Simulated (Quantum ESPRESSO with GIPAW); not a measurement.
**HfO2: NMR parameters from first principles**

Wanted: NMR shieldings for each site of HfO2.

Main program and level: Quantum ESPRESSO with GIPAW 8.0dev (patched build); DFT, PBEsol, plane-wave PAW (pslibrary 1.0.0 recipes), scalar-relativistic, GIPAW; a patched development version of the program.

## Step 1: Starting point

The structure is tetragonal, space group P4_2/nmc (No. 137). The conventional cell has a = 3.558 Å, b = 3.558 Å, c = 5.172 Å, α = 90.00°, β = 90.00°, γ = 90.00°. Hf has 8 O at 2.04 to 2.38 Å nearest. O has 4 Hf at 2.04 to 2.38 Å nearest. Farther neighbours and most contacts between anions are not listed.

The cell is a computed entry of the Materials Project; it need not be the form that is stable at ambient conditions.

This structure had its atoms relaxed beforehand (DFT, PBEsol, plane-wave PAW (pslibrary 1.0.0 recipes), Quantum ESPRESSO with GIPAW), starting from the database entry, since shieldings follow bond lengths closely.

## Step 2: The SCF step

GIPAW is a response on top of the ground state, so the wavefunctions come first. Their errors pass straight into the induced current, hence the tight threshold. No empty states are asked for: the response is solved without them. The mesh has a spacing of 0.36 Å⁻¹ at most. The PAW files were made with ld1.x from the pslibrary 1.0.0 recipes, with GIPAW reconstruction switched on.

run_scf.py reads:

```python
from ase import Atoms
from ase.calculators.espresso import Espresso, EspressoProfile

atoms = Atoms(
    ['Hf', 'Hf', 'O', 'O', 'O', 'O'],
    cell=[
        [3.55801933, 0.00000000, 0.00000000],
        [0.00000000, 3.55801933, 0.00000000],
        [0.00000000, 0.00000000, 5.17186121],
    ],
    scaled_positions=[
        [0.00000000, 0.00000000, -0.00000000],
        [0.50000000, 0.50000000, 0.50000000],
        [0.00000000, 0.50000000, 0.19335684],
        [0.50000000, 0.00000000, 0.30664316],
        [0.50000000, 0.00000000, 0.80664316],
        [0.00000000, 0.50000000, 0.69335684],
    ],
    pbc=True,
)
atoms.calc = Espresso(
    profile=EspressoProfile(command='mpirun -np 4 pw.x -nk 4', pseudo_dir='./'),
    pseudopotentials={
        'Hf': 'Hf.pbesol-spn-kjpaw_psl.1.0.0-gipaw.UPF',
        'O': 'O.pbesol-n-kjpaw_psl.1.0.0-gipaw.UPF',
    },
    input_data={
        'control': {'calculation': 'scf', 'prefix': 'x', 'outdir': './tmp/'},
        'system': {'ecutwfc': 55, 'ecutrho': 330, 'nbnd': 24},
        'electrons': {'conv_thr': 1.0e-10, 'mixing_beta': 0.7, 'electron_maxstep': 100},
    },
    kpts=(5, 5, 4),
    koffset=(1, 1, 1),
)
print('energy', atoms.get_potential_energy(), 'eV')
```

ASE writes espresso.pwi from it and starts pw.x, whose log goes to espresso.pwo.

espresso.pwi reads:

```
&CONTROL
   calculation      = 'scf'
   outdir           = './tmp/'
   prefix           = 'x'
   pseudo_dir       = './'
/
&SYSTEM
   nbnd             = 24
   ecutwfc          = 55
   ecutrho          = 330
   ntyp             = 2
   nat              = 6
   ibrav            = 0
/
&ELECTRONS
   electron_maxstep = 100
   conv_thr         = 1e-10
   mixing_beta      = 0.7
/
&IONS
/
&CELL
/
&FCP
/
&RISM
/
ATOMIC_SPECIES
Hf 178.49 Hf.pbesol-spn-kjpaw_psl.1.0.0-gipaw.UPF
O 15.999 O.pbesol-n-kjpaw_psl.1.0.0-gipaw.UPF

K_POINTS automatic
5 5 4  1 1 1

CELL_PARAMETERS angstrom
3.55801933000000 0.00000000000000 0.00000000000000
0.00000000000000 3.55801933000000 0.00000000000000
0.00000000000000 0.00000000000000 5.17186121000000

ATOMIC_POSITIONS angstrom
Hf 0.0000000000 0.0000000000 0.0000000000  
Hf 1.7790096650 1.7790096650 2.5859306050  
O 0.0000000000 1.7790096650 1.0000147405  
O 1.7790096650 0.0000000000 1.5859158645  
O 1.7790096650 0.0000000000 4.1718464695  
O 0.0000000000 1.7790096650 3.5859453455
```

The run is started by

```bash
$ python run_scf.py
```

What it wrote:

```text
Warning: card &CELL ignored
Warning: card &FCP ignored
Warning: card &RISM ignored

     using ibrav=0 with symmetry is DISCOURAGED, use correct ibrav instead

     bravais-lattice index     =            0
     lattice parameter (alat)  =       6.7237  a.u.
     unit-cell volume          =     441.8350 (a.u.)^3
     number of atoms/cell      =            6
     number of atomic types    =            2
     number of electrons       =        48.00
     number of Kohn-Sham states=           24
     kinetic-energy cutoff     =      55.0000  Ry
     charge density cutoff     =     330.0000  Ry
     scf convergence threshold =      1.0E-10
     mixing beta               =       0.7000
     number of iterations used =            8  plain     mixing
     Exchange-correlation= SLA-PW-PSX-PSC
                           (   1   4  10   8   0   0   0)
[...]
Hf               12.00   178.49000     Hf( 1.00)
     O                 6.00    15.99900     O ( 1.00)

     16 Sym. Ops., with inversion, found ( 8 have fractional translation)
[...]
number of k points=    12
[...]
Dense  grid:    44785 G-vectors     FFT dimensions: (  40,  40,  60)

     Smooth grid:    24359 G-vectors     FFT dimensions: (  32,  32,  48)

     Initial potential from superposition of free atoms

     starting charge      47.9965, renormalised to      48.0000
     Starting wfcs are   36 randomized atomic wfcs

     Self-consistent Calculation

     iteration #  1     ecut=    55.00 Ry     beta= 0.70
     Davidson diagonalization with overlap
     ethr =  1.00E-02,  avg # of iterations =  1.0

     total energy              =   -1538.71442731 Ry
     estimated scf accuracy    <       2.13533401 Ry

     iteration #  2     ecut=    55.00 Ry     beta= 0.70
     Davidson diagonalization with overlap
     ethr =  4.45E-03,  avg # of iterations =  6.9

     total energy              =   -1539.61916588 Ry
     estimated scf accuracy    <       2.39957726 Ry

     iteration #  3     ecut=    55.00 Ry     beta= 0.70
     Davidson diagonalization with overlap
     ethr =  4.45E-03,  avg # of iterations =  2.0

     total energy              =   -1539.46927349 Ry
     estimated scf accuracy    <       0.50096518 Ry

[...]
total energy              =   -1539.95803873 Ry
[...]
iteration # 42     ecut=    55.00 Ry     beta= 0.70
     Davidson diagonalization with overlap
     ethr =  4.18E-13,  avg # of iterations =  1.9

     total energy              =   -1539.95803873 Ry
     estimated scf accuracy    <          1.1E-10 Ry

     iteration # 43     ecut=    55.00 Ry     beta= 0.70
     Davidson diagonalization with overlap
     ethr =  2.25E-13,  avg # of iterations =  2.0

     End of self-consistent calculation
     [one-electron energies left out]

!    total energy              =   -1539.95803873 Ry
     total all-electron energy =    -60896.956594 Ry
     estimated scf accuracy    <          6.6E-11 Ry

     The total energy is the sum of the following terms:
     one-electron contribution =     -47.01741145 Ry
     hartree contribution      =      56.42433979 Ry
     xc contribution           =    -112.29028133 Ry
     ewald contribution        =    -269.61495203 Ry
     one-center paw contrib.   =   -1167.45973372 Ry

     convergence has been achieved in  43 iterations
[...]
JOB DONE.
```

Elapsed: 28 s, on 4 MPI ranks of Arm Neoverse V2, shared host; peak memory 0.61 GiB; 1.8 min of CPU time.

It converged in 43 cycles to an estimated accuracy of 7e-11 Ry, on 12 irreducible k-points.

## Step 3: Shieldings

The job finds the current that a weak uniform field induces (applied as a long wave, q_gipaw) and the field that this current makes at each nucleus. On atoms with p or d valence electrons much of the paramagnetic part arises close to the nucleus, where the PAW partial waves rebuild the true states. pawproj makes the reconstruction use the PAW data sets' own projectors.

nmr.in reads:

```
&inputgipaw
  job = 'nmr'
  prefix = 'x'
  tmp_dir = './tmp/'
  restart_mode = 'from_scratch'
  verbosity = 'low'
  q_gipaw = 0.01
  spline_ps = .true.
  conv_threshold = 1.0d-11
  use_nmr_macroscopic_shape = .false.
  pawproj(1) = .true.
  pawproj(2) = .true.
/
```

The run is started by

```bash
$ mpirun -np 4 gipaw.x -in nmr.in > nmr.out
```

What it wrote:

```text
[banner, memory and clock lines left out]
[a note of our patched build left out]

     Parallelizing q-star over 1 images

     IMPORTANT: XC functional enforced from input :
     Exchange-correlation= PBESOL
                           (   1   4  10   8   0   0   0)
     Any further DFT definition will be discarded
     Please, verify this is what you really want

[...]
projs nearly linearly dependent: l=0  n1,n2= 1, 2  s=  0.99147125
[...]
alpha_pv=    119.9715 eV

     spline_ps is .false., expect some extrapolation errors

     q-space interpolation up to    66.00 Rydberg

     GIPAW job: nmr
     NMR macroscopic correction: no
[...]
Computing the magnetic susceptibility     isolve=0    ethr=  0.1000E-10
     Starting from scratch
     k-point #    1 of    12      pool #  1    cpu time:       0.7
[...]
End of magnetic susceptibility calculation

     f-sum rule (1st term):
           -50.1730          0.0000          0.0000
             0.0000        -50.1730          0.0000
             0.0000          0.0000        -50.1645

     f-sum rule (2nd term):
            -0.9106          0.0000          0.0000
             0.0000         -0.9106          0.0000
             0.0000          0.0000         -0.9139

     f-sum rule (should be   -51.0834):
           -51.0836          0.0000          0.0000
             0.0000        -51.0836          0.0000
             0.0000          0.0000        -51.0784

[... susceptibilities left out ...]
     Contributions to the NMR chemical shifts: -------------------------------

     Macroscopic shape contribution in ppm:                    0.00
             0.0000          0.0000          0.0000
             0.0000          0.0000          0.0000
             0.0000          0.0000          0.0000

     Core contribution in ppm:

     Atom  1  Hf  pos: (  0.000000  0.000000  0.000000)  core sigma:        8991.76
     Atom  2  Hf  pos: (  0.500000  0.500000  0.726789)  core sigma:        8991.76
     Atom  3  O   pos: (  0.000000  0.500000  0.281059)  core sigma:         270.50
     Atom  4  O   pos: (  0.500000  0.000000  0.445730)  core sigma:         270.50
     Atom  5  O   pos: (  0.500000  0.000000  1.172519)  core sigma:         270.50
     Atom  6  O   pos: (  0.000000  0.500000  1.007849)  core sigma:         270.50

     Bare contribution in ppm:

     Atom  1  Hf  pos: (  0.000000  0.000000  0.000000)  bare sigma:          29.41
[...]
Atom  2  Hf  pos: (  0.500000  0.500000  0.726789)  bare sigma:          29.41
[...]
Atom  3  O   pos: (  0.000000  0.500000  0.281059)  bare sigma:         -36.79
[...]
Atom  4  O   pos: (  0.500000  0.000000  0.445730)  bare sigma:         -36.79
[...]
Atom  5  O   pos: (  0.500000  0.000000  1.172519)  bare sigma:         -36.79
[...]
Atom  6  O   pos: (  0.000000  0.500000  1.007849)  bare sigma:         -36.79
[...]
Diamagnetic contribution in ppm:

     Atom  1  Hf  pos: (  0.000000  0.000000  0.000000)  dia sigma:         -46.94
[...]
Atom  2  Hf  pos: (  0.500000  0.500000  0.726789)  dia sigma:         -46.94
[...]
Atom  3  O   pos: (  0.000000  0.500000  0.281059)  dia sigma:          17.75
[...]
Atom  4  O   pos: (  0.500000  0.000000  0.445730)  dia sigma:          17.75
[...]
Atom  5  O   pos: (  0.500000  0.000000  1.172519)  dia sigma:          17.75
[...]
Atom  6  O   pos: (  0.000000  0.500000  1.007849)  dia sigma:          17.75
[...]
Paramagnetic contribution in ppm:

     Atom  1  Hf  pos: (  0.000000  0.000000  0.000000)  para sigma:       -6824.91
[...]
Atom  2  Hf  pos: (  0.500000  0.500000  0.726789)  para sigma:       -6824.91
[...]
Atom  3  O   pos: (  0.000000  0.500000  0.281059)  para sigma:        -153.25
[...]
Atom  4  O   pos: (  0.500000  0.000000  0.445730)  para sigma:        -153.25
[...]
Atom  5  O   pos: (  0.500000  0.000000  1.172519)  para sigma:        -153.25
[...]
Atom  6  O   pos: (  0.000000  0.500000  1.007849)  para sigma:        -153.25
[...]
Paramagnetic US occ-occ contribution in ppm:

     Atom  1  Hf  pos: (  0.000000  0.000000  0.000000)  para_oo sigma:         -22.52
[...]
Atom  2  Hf  pos: (  0.500000  0.500000  0.726789)  para_oo sigma:         -22.52
[...]
Atom  3  O   pos: (  0.000000  0.500000  0.281059)  para_oo sigma:          -0.29
[...]
Atom  4  O   pos: (  0.500000  0.000000  0.445730)  para_oo sigma:          -0.29
[...]
Atom  5  O   pos: (  0.500000  0.000000  1.172519)  para_oo sigma:          -0.29
[...]
Atom  6  O   pos: (  0.000000  0.500000  1.007849)  para_oo sigma:          -0.29
[...]
Paramagnetic US L_R Q_R contribution in ppm:

     Atom  1  Hf  pos: (  0.000000  0.000000  0.000000)  para_lq sigma:        2851.53
[...]
Atom  2  Hf  pos: (  0.500000  0.500000  0.726789)  para_lq sigma:        2851.53
[...]
Atom  3  O   pos: (  0.000000  0.500000  0.281059)  para_lq sigma:        -208.34
[...]
Atom  4  O   pos: (  0.500000  0.000000  0.445730)  para_lq sigma:        -208.34
[...]
Atom  5  O   pos: (  0.500000  0.000000  1.172519)  para_lq sigma:        -208.34
[...]
Atom  6  O   pos: (  0.000000  0.500000  1.007849)  para_lq sigma:        -208.34
[...]
Total NMR chemical shifts in ppm: ---------------------------------------
     (adopting the Simpson convention for anisotropy and asymmetry)-----------

     Atom  1  Hf  pos: (  0.000000  0.000000  0.000000)  Total sigma:        4978.33
          5124.1514          0.0000          0.0000
             0.0000       5124.1514         -0.0000
             0.0000         -0.0000       4686.6892

     Hf      1    anisotropy:   -437.46    eta:    0.0000
[...]
Atom  2  Hf  pos: (  0.500000  0.500000  0.726789)  Total sigma:        4978.33
[... its tensor is left out ...]
     Atom  3  O   pos: (  0.000000  0.500000  0.281059)  Total sigma:        -110.41
          -151.9830          0.0000          0.0000
             0.0000        -40.4142         -0.0000
             0.0000         -0.0000       -138.8425

     O       3    anisotropy:    105.00    eta:    0.1877
[...]
Atom  4  O   pos: (  0.500000  0.000000  0.445730)  Total sigma:        -110.41
[... its tensor is left out ...]
     Atom  5  O   pos: (  0.500000  0.000000  1.172519)  Total sigma:        -110.41
[... its tensor is left out ...]
     Atom  6  O   pos: (  0.000000  0.500000  1.007849)  Total sigma:        -110.41
[... its tensor is left out ...]
```

Wall time 93 s (4 MPI ranks); peak memory 0.33 GiB.

The f-sum rule is met to 0.0050 of 51.1 (0.010 %). Converged shieldings require that this miss be small, but a small miss does not prove them.

From the symmetric part of each tensor, with principal values σ11 ≤ σ22 ≤ σ33: σ_iso is their mean, the span is σ33 − σ11 and the skew 3(σ_iso − σ22)/span. (gipaw.x prints an anisotropy in another convention.)

```tsv
site	atom no.	atoms in cell	σ_iso (ppm)	span (ppm)	skew
Hf	1	2	4978	437	-1.00
O	3	4	-110.4	111.6	0.76
```

The macroscopic shape term is switched off. For a spherical sample the valence susceptibility of this run would add about 5 ppm to every site, a rough estimate, since the susceptibility converges slowly and lacks part of the PAW terms. Differences within the crystal don't depend on it, but shieldings of different compounds can't be compared to better than a few ppm without it.

An axis of order three or more runs through Hf, so two principal values coincide and the skew is ±1. In this run the largest span among the lighter atoms is that of O (site symmetry 2mm), with principal values -152.0, -138.8 and -40.4 ppm.

How the isotropic values are made up (ppm). The core part is that of the free atom's core; bare is the current of the smooth valence states; the last two are what the PAW spheres add to the diamagnetic and the paramagnetic current:

```tsv
site	core	bare	reconstruction, dia	reconstruction, para
Hf	8991.8	29.4	-46.9	-3995.9
O	270.5	-36.8	17.8	-361.9
```

17O and 177Hf also have a quadrupolar coupling here. It is not given: on PAW files the efg job of this gipaw.x leaves out the augmentation charge of neighbouring atoms and can miss by tens of per cent.

## Step 4: Sites, surroundings and shifts

Covalently bonded atoms count as neighbours within 1.18 times the sum of their radii. Otherwise a cation's neighbours lie within 1.2 times its shortest bond (1.3 for large cations, each anion's radius taken off where they differ), and an anion's are the cations that count it.

```tsv
site	atom no.	atoms in cell	surroundings	bonds (Å)	σ_iso (ppm)
Hf	1	2	HfO8	2.04 to 2.38	4978
O	3	4	bound to Hf4	2.04 to 2.38	-110.4
```

## Step 5: What the settings change

Each row names what was changed: the structure as given shows what the relaxation did; another mesh tests the sampling of the zone; another functional shows how far the paramagnetic term hangs on the exchange-correlation form; another cutoff tests the basis.

Changes of σ_iso (ppm) against the run above (PBEsol, cutoffs 55 and 330 Ry, mesh 5×5×4, 8.1 min). Times are CPU times of pw.x and gipaw.x together, on 4 MPI ranks of Arm Neoverse V2, shared host; on a shared host they are rough.

```tsv
run	CPU time	f-sum miss	Hf	O
structure as given	8.6 min	0.0056	+29.1	-2.6
mesh 6×6×5	12 min	8.0e-4	-1.0	+0.3
PBE	8.1 min	0.0044	+56.7	+10.3
cutoffs 45 and 330 Ry	8.9 min	0.021	-1.7	-0.4
```

The largest move is +56.7 ppm, on Hf, from PBE.

## Step 6: Outcome

```json
{
 "17O shielding without shape term": "-110.4 ppm",
 "177Hf shielding without shape term": "4978 ppm"
}
```

What this shows: 17O has one site (bound to Hf4), with isotropic shielding -110.4 ppm (shape term left out). A shift needs a reference, δ = σ_ref − σ, fixed on measured compounds; for 17O of this kind at this level too few were at hand, or they scattered too widely about a line, so none is given. Going to mesh 6×6×5 changes no isotropic shielding by more than 0.97 ppm, so the main run is converged in that respect. A higher cutoff was not carried through on these files. The largest change with the functional is 56.7 ppm in absolute shielding; part of that drops out once each functional has its own reference line. Spin-orbit coupling is missing, which matters for Hf and for the light atoms bound to such centres. The scalar-relativistic files are used with non-relativistic response operators, which weighs most on the heavy atoms' own shieldings. This build of gipaw.x prints that it is not audited and that its numbers are no references by themselves. It also reports spline_ps as false although the input sets it; why was not traced. pw.x warned of eigenvalues not converged in some cycles of 2 ground-state runs, which then met the threshold.

[Banner, clock, file and message-heading lines were taken out of the pw.x and gipaw.x logs.]

[Logs are printed without paths, hosts, clocks, repeated set-up lines and the standing remarks that a program may print on its own settings, such as how far it seeks lower states.]

[Hosts, paths, dates, database ids (printed as entryN), source tags and the programs' standing remarks are cut or masked in the printed files.]

[Where no reference line passes its bar on scatter, no shift is given, so a measured shift of this compound may stand uncompared.]
